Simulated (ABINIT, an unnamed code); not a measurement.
# A GW chain in ABINIT: LiF (Griceite), part 2 of 3

How does a plane-wave GW calculation on LiF (Griceite) run from the first input to the gap?

ABINIT 10.8.3.22 (patched build); LDA and many-body steps on it, plane waves. Known limits of the many-body steps: not at the basis limit.

So far. Step 2 (Ground state): The gap is direct, at Γ.

### 3. Bands along the symmetry lines

Level of this step: DFT, LDA, plane waves, norm-conserving pseudopotentials (ABINIT).

Levels along a band path, at the cheap level, show where the edges lie and whether the meshes to come will hold them.

Contents of run.abi:

```
acell 3*1.0 Angstrom
rprim 
  -0.000000000000 2.014000000000 2.014000000000
  2.014000000000 -0.000000000000 2.014000000000
  2.014000000000 2.014000000000 -0.000000000000
ntypat 2
znucl 3 9
natom 2
typat 1 2
xred 
  0.000000000000 0.000000000000 0.000000000000
  0.500000000000 0.500000000000 0.500000000000
pp_dirpath "pseudos"
pseudos "Li.upf, F.upf"
ecut 36
iscf -2
irdden 1
kptopt 0
nkpt 50
kpt 
  0.00000000 0.00000000 0.00000000
  0.06250000 0.00000000 0.06250000
  0.12500000 0.00000000 0.12500000
  0.18750000 0.00000000 0.18750000
  0.25000000 0.00000000 0.25000000
  0.31250000 0.00000000 0.31250000
  0.37500000 0.00000000 0.37500000
  0.43750000 0.00000000 0.43750000
  0.50000000 0.00000000 0.50000000
  0.51562500 0.03125000 0.51562500
  0.53125000 0.06250000 0.53125000
  0.54687500 0.09375000 0.54687500
  0.56250000 0.12500000 0.56250000
  0.57812500 0.15625000 0.57812500
  0.59375000 0.18750000 0.59375000
  0.60937500 0.21875000 0.60937500
  0.62500000 0.25000000 0.62500000
  0.37500000 0.37500000 0.75000000
  0.32812500 0.32812500 0.65625000
  0.28125000 0.28125000 0.56250000
  0.23437500 0.23437500 0.46875000
  0.18750000 0.18750000 0.37500000
  0.14062500 0.14062500 0.28125000
  0.09375000 0.09375000 0.18750000
  0.04687500 0.04687500 0.09375000
  0.00000000 0.00000000 0.00000000
  0.06250000 0.06250000 0.06250000
  0.12500000 0.12500000 0.12500000
  0.18750000 0.18750000 0.18750000
  0.25000000 0.25000000 0.25000000
  0.31250000 0.31250000 0.31250000
  0.37500000 0.37500000 0.37500000
  0.43750000 0.43750000 0.43750000
  0.50000000 0.50000000 0.50000000
  0.50000000 0.46875000 0.53125000
  0.50000000 0.43750000 0.56250000
  0.50000000 0.40625000 0.59375000
  0.50000000 0.37500000 0.62500000
  0.50000000 0.34375000 0.65625000
  0.50000000 0.31250000 0.68750000
  0.50000000 0.28125000 0.71875000
  0.50000000 0.25000000 0.75000000
  0.50000000 0.21875000 0.71875000
  0.50000000 0.18750000 0.68750000
  0.50000000 0.15625000 0.65625000
  0.50000000 0.12500000 0.62500000
  0.50000000 0.09375000 0.59375000
  0.50000000 0.06250000 0.56250000
  0.50000000 0.03125000 0.53125000
  0.50000000 0.00000000 0.50000000
istwfk *1
nband 12
nbdbuf 2
tolwfr 1e-08
nstep 40
prtwf 0
prtvol 0
indata_prefix "in"
outdata_prefix "out"
tmpdata_prefix "tmp"
```

Launch:

```bash
$ abinit run.abi > log
```

Numbers of over 12 decimals in the logs are rounded to 6 here.

The program printed:

```text
.Version 10.8.3.22 of ABINIT. v10.8.2 released Aug 2026.

 Symmetries : space group Fm -3 m (#225); Bravais cF (face-center cubic)
[... echo of the input left out ...]
== DATASET  1 ==================================================================
-   mpi_nproc: 1, omp_nthreads: -1 (-1 if OMP is not activated)

--- !DatasetInfo
iteration_state: {dtset: 1, }
dimensions: {natom: 2, nkpt: 50, mband: 12, nsppol: 1, nspinor: 1, nspden: 1, mpw: 1159, }
cutoff_energies: {ecut:  36.0, pawecutdg:  -1.0, }
electrons: {nelect:   1.00000000E+01, charge:   0.00000000E+00, occopt:   1.00000000E+00, tsmear:   1.00000000E-02, }

 Real(R)+Recip(G) space primitive vectors, cartesian coordinates (Bohr,Bohr^-1):
 R(1)=  0.0000000  3.8059084  3.8059084  G(1)= -0.1313747  0.1313747  0.1313747
 R(2)=  3.8059084  0.0000000  3.8059084  G(2)=  0.1313747 -0.1313747  0.1313747
 R(3)=  3.8059084  3.8059084  0.0000000  G(3)=  0.1313747  0.1313747 -0.1313747
 Unit cell volume ucvol=  1.1025670E+02 bohr^3
 Angles (23,13,12)=  6.00000000E+01  6.00000000E+01  6.00000000E+01 degrees

 getcut: wavevector=  0.0000  0.0000  0.0000  ngfft=  30  30  30
         ecut(hartree)=     36.000   => boxcut(ratio)=   2.06592

--- Pseudopotential description ------------------------------------------------
- Li Generated using ONCVPSP code by D. R. Hamann
-  3.00000   3.00000  180309                  znucl, zion, pspdat
12 -1012 1 -1 1944                            pspcod,pspxc,lmax,lloc,mmax
     nproj     2     2     0
  pspatm : epsatm=    2.61415252
         --- l  ekb(1:nproj) -->
             0   -4.854561   -1.448487
             1   -2.179236   -0.444438
 pspatm: atomic psp has been read  and splines computed

- F Generated using ONCVPSP code by D. R. Hamann
-  9.00000   7.00000  201202                  znucl, zion, pspdat
12 -1012 2 -1 824                             pspcod,pspxc,lmax,lloc,mmax
     nproj     2     2     1
  pspatm : epsatm=    4.94580260
         --- l  ekb(1:nproj) -->
             0    6.487052    1.061847
[...]
2   -2.364936
 pspatm: atomic psp has been read  and splines computed

--------------------------------------------------------------------------------

================================================================================
 prteigrs : about to open file out_EIG
 Non-SCF case, kpt    1 (  0.00000  0.00000  0.00000), residuals and eigenvalues=
  9.19E-10  4.06E-09  8.18E-10  2.14E-09  8.37E-09  1.23E-09  3.78E-09  7.37E-09
  1.37E-09  1.82E-09  2.11E-09  6.97E-09
 -1.5084E+00 -7.6724E-01 -5.0181E-02 -5.0181E-02 -5.0181E-02  2.7557E-01
  8.1338E-01  8.1338E-01  8.1338E-01  8.3141E-01  8.3141E-01  8.3141E-01
 Non-SCF case, kpt    2 (  0.06250  0.00000  0.06250), residuals and eigenvalues=
  6.26E-10  2.96E-09  2.00E-09  6.97E-10  3.29E-09  4.38E-09  2.54E-09  5.48E-09
  1.44E-09  9.67E-09  9.41E-09  5.08E-09
 -1.5083E+00 -7.6647E-01 -5.4037E-02 -5.1673E-02 -5.1673E-02  2.8142E-01
[...]
Non-SCF case, kpt    3 (  0.12500  0.00000  0.12500), residuals and eigenvalues=
  9.39E-10  1.37E-09  4.32E-09  2.15E-09  7.94E-09  5.97E-09  2.21E-09  4.14E-09
  8.64E-10  4.61E-09  2.92E-08  1.09E-07
[...]
Non-SCF case, kpt   49 (  0.50000  0.03125  0.53125), residuals and eigenvalues=
[...]
Non-SCF case, kpt   50 (  0.50000  0.00000  0.50000), residuals and eigenvalues=
[...]
-1.5052E+00 -7.4041E-01 -1.6380E-01 -8.7778E-02 -8.7778E-02  4.8021E-01
  5.4165E-01  5.8147E-01  6.7718E-01  6.7718E-01  1.1689E+00  1.3475E+00

--- !ResultsGS
iteration_state: {dtset: 1, }
comment   : Summary of ground state results
lattice_vectors:
- [ -0.0000000,   3.8059084,   3.8059084, ]
- [  3.8059084,  -0.0000000,   3.8059084, ]
- [  3.8059084,   3.8059084,  -0.0000000, ]
lattice_lengths: [   5.38237,    5.38237,    5.38237, ]
lattice_angles: [ 60.000,  60.000,  60.000, ] # degrees, (23, 13, 12)
lattice_volume:   1.1025670E+02
convergence: {deltae:  0.000E+00, res2:  0.000E+00, residm:  9.984E-09, diffor:  0.000E+00, }
etotal    :  -3.18299821E+01
entropy   :   0.00000000E+00
fermie    :  -5.01817454E-02
cartesian_stress_tensor: null
pressure_GPa: null
xred      :
- [  0.0000E+00,   0.0000E+00,   0.0000E+00, Li]
- [  5.0000E-01,   5.0000E-01,   5.0000E-01,  F]
cartesian_forces: null
force_length_stats: {min: null, max: null, mean: null, }

 Integrated electronic density in atomic spheres:
 ------------------------------------------------
 Atom  Sphere_radius  Integrated_density
[...]
================================================================================

 ----iterations are completed or convergence reached----

 Mean square residual over all n,k,spin=   33.976E-10; max=  99.842E-10
 reduced coordinates (array xred) for    2 atoms
       0.000000000000      0.000000000000      0.000000000000
       0.500000000000      0.500000000000      0.500000000000

 cartesian coordinates (angstrom) at end:
[...]
length scales=  1.889726125908  1.889726125908  1.889726125908 bohr
              =  1.000000000000  1.000000000000  1.000000000000 angstroms
 prteigrs : about to open file out_EIG
 Eigenvalues (hartree) for nkpt=  50  k points:
 kpt#   1, nband= 12, wtk=  1.00000, kpt=  0.0000  0.0000  0.0000 (reduced coord)
[...]
kpt#   2, nband= 12, wtk=  1.00000, kpt=  0.0625  0.0000  0.0625 (reduced coord)
[...]
kpt#   3, nband= 12, wtk=  1.00000, kpt=  0.1250  0.0000  0.1250 (reduced coord)
[...]
kpt#  49, nband= 12, wtk=  1.00000, kpt=  0.5000  0.0313  0.5313 (reduced coord)
  -1.50523   -0.74045   -0.16317   -0.08865   -0.08748    0.48025    0.53873    0.58135
   0.67587    0.68372    1.17027    1.35503
 kpt#  50, nband= 12, wtk=  1.00000, kpt=  0.5000  0.0000  0.5000 (reduced coord)
  -1.50523   -0.74041   -0.16380   -0.08778   -0.08778    0.48021    0.54165    0.58147
   0.67718    0.67718    1.16894    1.34752

== END DATASET(S) ==============================================================
================================================================================

 -outvars: echo values of variables after computation  --------
            nband          12
             nkpt          50
          spgroup         225
 [... the other variables as echoed above ...]

 Calculation completed.
```

This step gave:

```
gap                        : 8.863 eV
k of the valence top       : 0.0469, 0.0469, 0.0938
k of the conduction bottom : 0, 0, 0
least direct gap           : 8.864 eV
```

The gap is 8.863 eV, −0.001 eV from the run before at this level.

Electronic bands along the path, in eV, zero at the top of the highest filled band; v1 is the highest filled band, c1 the lowest empty one:

| point | v4 | v3 | v2 | v1 | c1 | c2 | c3 | c4 |
| --- | --- | --- | --- | --- | --- | --- | --- | --- |
| Γ | -19.51 | 0.00 | 0.00 | 0.00 | 8.86 | 23.50 | 23.50 | 23.50 |
| halfway | -19.20 | -1.46 | -0.52 | -0.52 | 11.14 | 18.38 | 19.36 | 20.19 |
| X | -18.78 | -3.09 | -1.02 | -1.02 | 14.43 | 16.10 | 17.19 | 19.79 |
| halfway | -18.79 | -2.96 | -1.21 | -0.95 | 14.44 | 15.44 | 17.39 | 19.62 |
| U | -18.83 | -2.57 | -1.60 | -0.75 | 14.11 | 14.52 | 18.12 | 19.23 |
| jump to K | -18.83 | -2.57 | -1.60 | -0.75 | 14.11 | 14.52 | 18.12 | 19.23 |
| halfway | -19.20 | -1.53 | -0.78 | -0.09 | 10.80 | 16.57 | 19.55 | 19.74 |
| Γ | -19.51 | 0.00 | 0.00 | 0.00 | 8.86 | 23.50 | 23.50 | 23.50 |
| halfway | -19.30 | -1.39 | -0.12 | -0.12 | 10.07 | 17.56 | 20.13 | 20.13 |
| L | -19.07 | -2.56 | -0.23 | -0.23 | 10.43 | 16.39 | 18.47 | 18.47 |
| halfway | -18.94 | -2.38 | -1.26 | -0.49 | 12.17 | 15.36 | 18.53 | 18.83 |
| W | -18.81 | -2.14 | -2.14 | -0.81 | 14.67 | 14.67 | 17.05 | 18.95 |
| halfway | -18.80 | -2.83 | -1.37 | -0.92 | 14.46 | 15.33 | 17.13 | 19.34 |
| X | -18.78 | -3.09 | -1.02 | -1.02 | 14.43 | 16.10 | 17.19 | 19.79 |

The electronic bands as a text plot (rows in eV, shown from -8.0 to 14.9 only):

```
   14.4 |          +++++++++                            +++++++++
   13.4 |         +        +                            +
   12.5 |       ++          ++                        ++
   11.5 |     ++              ++                     +
   10.6 |    +                  +++          ++++++++
    9.6 |  ++                      ++    ++++
    8.7 |++                          ++++
    7.7 |
    6.8 |
    5.8 |
    4.9 |
    3.9 |
    3.0 |
    2.0 |
    1.0 |
    0.1 |*****              *************************
   -0.9 |  *****************  *******    ***        *************
   -1.8 |     ****       ********           ****       *******
   -2.8 |         *********                     ********   ******
   -3.7 |
   -4.7 |
   -5.6 |
   -6.6 |
   -7.5 |
         Γ           X  U|K            Γ         L        W     X
```

### 4. Empty states on the mesh, 6×6×6 mesh, 23 bands

The sums over transitions need many empty states on a uniform mesh; this step solves for them.

Contents of run.abi:

```
acell 3*1.0 Angstrom
rprim 
  -0.000000000000 2.014000000000 2.014000000000
  2.014000000000 -0.000000000000 2.014000000000
  2.014000000000 2.014000000000 -0.000000000000
ntypat 2
znucl 3 9
natom 2
typat 1 2
xred 
  0.000000000000 0.000000000000 0.000000000000
  0.500000000000 0.500000000000 0.500000000000
pp_dirpath "pseudos"
pseudos "Li.upf, F.upf"
ecut 36
ngkpt 6 6 6
nshiftk 1
shiftk 0 0 0
kptopt 1
chksymbreak 0
iscf -2
irdden 1
istwfk *1
nband 23
nbdbuf 4
tolwfr 1e-09
nstep 60
prtvol 0
indata_prefix "in"
outdata_prefix "out"
tmpdata_prefix "tmp"
```

Launch:

```bash
$ abinit run.abi > log
```

The program printed:

```text
.Version 10.8.3.22 of ABINIT. v10.8.2 released Aug 2026.

 Symmetries : space group Fm -3 m (#225); Bravais cF (face-center cubic)
[... echo of the input left out ...]
== DATASET  1 ==================================================================
-   mpi_nproc: 1, omp_nthreads: -1 (-1 if OMP is not activated)

--- !DatasetInfo
iteration_state: {dtset: 1, }
dimensions: {natom: 2, nkpt: 16, mband: 23, nsppol: 1, nspinor: 1, nspden: 1, mpw: 1158, }
cutoff_energies: {ecut:  36.0, pawecutdg:  -1.0, }
electrons: {nelect:   1.00000000E+01, charge:   0.00000000E+00, occopt:   1.00000000E+00, tsmear:   1.00000000E-02, }

 Real(R)+Recip(G) space primitive vectors, cartesian coordinates (Bohr,Bohr^-1):
 R(1)=  0.0000000  3.8059084  3.8059084  G(1)= -0.1313747  0.1313747  0.1313747
 R(2)=  3.8059084  0.0000000  3.8059084  G(2)=  0.1313747 -0.1313747  0.1313747
 R(3)=  3.8059084  3.8059084  0.0000000  G(3)=  0.1313747  0.1313747 -0.1313747
 Unit cell volume ucvol=  1.1025670E+02 bohr^3
 Angles (23,13,12)=  6.00000000E+01  6.00000000E+01  6.00000000E+01 degrees

 getcut: wavevector=  0.0000  0.0000  0.0000  ngfft=  30  30  30
         ecut(hartree)=     36.000   => boxcut(ratio)=   2.06592

--- Pseudopotential description ------------------------------------------------
- Li Generated using ONCVPSP code by D. R. Hamann
-  3.00000   3.00000  180309                  znucl, zion, pspdat
12 -1012 1 -1 1944                            pspcod,pspxc,lmax,lloc,mmax
     nproj     2     2     0
  pspatm : epsatm=    2.61415252
         --- l  ekb(1:nproj) -->
             0   -4.854561   -1.448487
             1   -2.179236   -0.444438
 pspatm: atomic psp has been read  and splines computed

- F Generated using ONCVPSP code by D. R. Hamann
-  9.00000   7.00000  201202                  znucl, zion, pspdat
12 -1012 2 -1 824                             pspcod,pspxc,lmax,lloc,mmax
     nproj     2     2     1
  pspatm : epsatm=    4.94580260
         --- l  ekb(1:nproj) -->
             0    6.487052    1.061847
[...]
2   -2.364936
 pspatm: atomic psp has been read  and splines computed

--------------------------------------------------------------------------------

================================================================================
 prteigrs : about to open file out_EIG
 Non-SCF case, kpt    1 (  0.00000  0.00000  0.00000), residuals and eigenvalues=
  1.63E-10  4.29E-11  1.55E-10  1.27E-10  1.59E-10  9.01E-11  3.26E-11  6.10E-11
  3.37E-10  2.98E-11  2.42E-10  4.92E-10  7.52E-11  3.66E-11  2.25E-10  9.36E-11
  3.59E-10  7.79E-10  9.83E-11  1.02E-07  1.77E-06  3.02E-05  6.51E-03
 -1.5084E+00 -7.6724E-01 -5.0181E-02 -5.0181E-02 -5.0181E-02  2.7557E-01
  8.1338E-01  8.1338E-01  8.1338E-01  8.3141E-01  8.3141E-01  8.3141E-01
  9.3882E-01  1.0968E+00  1.0968E+00  1.5889E+00  1.5889E+00  1.5889E+00
  1.7302E+00  2.3315E+00  2.3315E+00  2.3315E+00  2.4412E+00
 prteigrs : prtvol=0 or 1, do not print more k-points.

--- !ResultsGS
iteration_state: {dtset: 1, }
comment   : Summary of ground state results
lattice_vectors:
- [ -0.0000000,   3.8059084,   3.8059084, ]
- [  3.8059084,  -0.0000000,   3.8059084, ]
- [  3.8059084,   3.8059084,  -0.0000000, ]
lattice_lengths: [   5.38237,    5.38237,    5.38237, ]
lattice_angles: [ 60.000,  60.000,  60.000, ] # degrees, (23, 13, 12)
lattice_volume:   1.1025670E+02
convergence: {deltae:  0.000E+00, res2:  0.000E+00, residm:  9.774E-10, diffor:  0.000E+00, }
etotal    :  -3.18299821E+01
entropy   :   0.00000000E+00
fermie    :  -5.01817454E-02
cartesian_stress_tensor: null
pressure_GPa: null
xred      :
- [  0.0000E+00,   0.0000E+00,   0.0000E+00, Li]
- [  5.0000E-01,   5.0000E-01,   5.0000E-01,  F]
cartesian_forces: null
force_length_stats: {min: null, max: null, mean: null, }

 Integrated electronic density in atomic spheres:
 ------------------------------------------------
 Atom  Sphere_radius  Integrated_density
[...]
================================================================================

 ----iterations are completed or convergence reached----

 Mean square residual over all n,k,spin=   28.478E-11; max=  97.745E-11
 reduced coordinates (array xred) for    2 atoms
       0.000000000000      0.000000000000      0.000000000000
       0.500000000000      0.500000000000      0.500000000000

 cartesian coordinates (angstrom) at end:
    1      0.000000     0.000000     0.000000
    2      2.014000     2.014000     2.014000
 length scales=  1.889726125908  1.889726125908  1.889726125908 bohr
              =  1.000000000000  1.000000000000  1.000000000000 angstroms
 prteigrs : about to open file out_EIG
 Eigenvalues (hartree) for nkpt=  16  k points:
 kpt#   1, nband= 23, wtk=  0.00463, kpt=  0.0000  0.0000  0.0000 (reduced coord)
  -1.50840   -0.76724   -0.05018   -0.05018   -0.05018    0.27557    0.81338    0.81338
   0.81338    0.83141    0.83141    0.83141    0.93882    1.09677    1.09677    1.58893
   1.58893    1.58893    1.73022    2.33150    2.33150    2.33151    2.44115
 prteigrs : prtvol=0 or 1, do not print more k-points.

== END DATASET(S) ==============================================================
================================================================================

 -outvars: echo values of variables after computation  --------
            nband          23
             nkpt          16
          spgroup         225
 [... the other variables as echoed above ...]

 Calculation completed.
```

Numbers from this step:

```
gap                                                           : 8.864 eV
k of the valence top                                          : 0, 0, 0
k of the conduction bottom                                    : 0, 0, 0
least direct gap                                              : 8.864 eV
k points computed                                             : 16
lowest point of the top converged band, above the valence top : 47.86 eV
```

On this mesh the gap is 8.864 eV.

### 5. Screening, 6×6×6 mesh, 19 bands, screening to 119.7 eV

The RPA dielectric matrix is built and inverted for each q.

This step: RPA screening on LDA, plane waves, norm-conserving pseudopotentials.

run.abi: that of step 4 with these lines changed.

```diff
@@ -20,10 +20,11 @@
 chksymbreak 0
-iscf -2
-irdden 1
 istwfk *1
-nband 23
-nbdbuf 4
-tolwfr 1e-09
-nstep 60
-prtvol 0
+occopt 1
+irdwfk 1
+optdriver 3
+nband 19
+ecuteps 4.4
+inclvkb 2
+awtr 1
+symchi 1
 indata_prefix "in"
```

Launch:

```bash
$ abinit run.abi > log
```

The program printed:

```text
.Version 10.8.3.22 of ABINIT. v10.8.2 released Aug 2026.

 Symmetries : space group Fm -3 m (#225); Bravais cF (face-center cubic)
[... echo of the input left out ...]
== DATASET  1 ==================================================================
-   mpi_nproc: 1, omp_nthreads: -1 (-1 if OMP is not activated)

--- !DatasetInfo
iteration_state: {dtset: 1, }
dimensions: {natom: 2, nkpt: 16, mband: 19, nsppol: 1, nspinor: 1, nspden: 1, mpw: 1158, }
cutoff_energies: {ecut:  36.0, pawecutdg:  -1.0, }
electrons: {nelect:   1.00000000E+01, charge:   0.00000000E+00, occopt:   1.00000000E+00, tsmear:   1.00000000E-02, }

 SCREENING: Calculation of the susceptibility and dielectric matrices

 Based on a program developped by R.W. Godby, V. Olevano, G. Onida, and L. Reining.
 Incorporated in ABINIT by V. Olevano, G.-M. Rignanese, and M. Torrent.
.Using double precision arithmetic ; gwpc =  8

[... cell and pseudopotentials left out ...]
--------------------------------------------------------------------------------

 ==== K-mesh for the wavefunctions ====
 Number of points in the irreducible wedge :    16
[... list of points left out ...]
 Together with 48 symmetry operations and time-reversal symmetry
 yields   216 points in the full Brillouin Zone.

 ==== Q-mesh for the screening function ====
 Number of points in the irreducible wedge :    16
[... list of points left out ...]
 Together with 48 symmetry operations and time-reversal symmetry
 yields   216 points in the full Brillouin Zone.

 setmesh: FFT mesh size selected  =    20x   20x   20
          total number of points  =         8000

 vcoul_init : cutoff-mode = AUXILIARY_FUNCTION
 q-points for optical limit:   1
     1)      0.000010    0.000020    0.000030

- screening: taking advantage of time-reversal symmetry
- Maximum band index for partially occupied states nbvw = 5
- Remaining bands to be divided among processors   nbcw = 14
- Number of bands treated by each node ~14

 Number of electrons calculated from density =   10.0000; Expected =   10.0000
 average of density, n =  0.090697
 r_s =    1.3807
 omega_plasma =   29.0505 [eV]

 calculating chi0 at frequencies [eV] :
  1    0.000000E+00    0.000000E+00
  2    0.000000E+00    2.905047E+01

--------------------------------------------------------------------------------
  q-point number  1        q = ( 0.000000, 0.000000, 0.000000) [r.l.u.]
--------------------------------------------------------------------------------
[... chi0 elements left out ...]
 For q-point:  0.000010 0.000020 0.000030
  dielectric constant =   2.0140
  dielectric constant without local fields =   2.0976

  Average fulfillment of the sum rule on Im[epsilon] for q-point    1 :     26.42  [%]
[... wings left out ...]
  q-point number  2        q = ( 0.166667, 0.000000, 0.000000) [r.l.u.]
--------------------------------------------------------------------------------
[... chi0 elements left out ...]
  Average fulfillment of the sum rule on Im[epsilon] for q-point    2 :     55.81  [%]

 [... 14 further q-points ...]
```

This step gave:

```
ε∞ with local fields, on this mesh, along the program's q direction : 2.014
the same without local fields                                       : 2.098
plasma frequency                                                    : 29.05 eV
plane waves in the screening matrix                                 : 59
```

Local fields lower ε∞ by 4 %.

(Part 2 of 3 ends here.)

[Paths, hosts, dates, memory and timing lines, banners, echoed tables and standing remarks are left out of the program output.]

[Logs are printed without paths, hosts, clocks, repeated set-up lines and the standing remarks that a program may print on its own settings, such as how far it seeks lower states.]

[Runs of the session that timed out or met a known fault of the program may be left out.]

[Hosts, paths, dates, database ids (printed as entryN), source tags and the programs' standing remarks are cut or masked in the printed files.]

[G0W0 gaps are taken among the corrected bands and points alone; a level outside them can change the order at an edge.]

[Where the unnamed code stands beside ABINIT at settings called matched, ABINIT's density can come from a denser mesh and the files from another edition; pairs whose starting gaps differed by over 0.03 eV were left out, so agreement reads better than it is.]
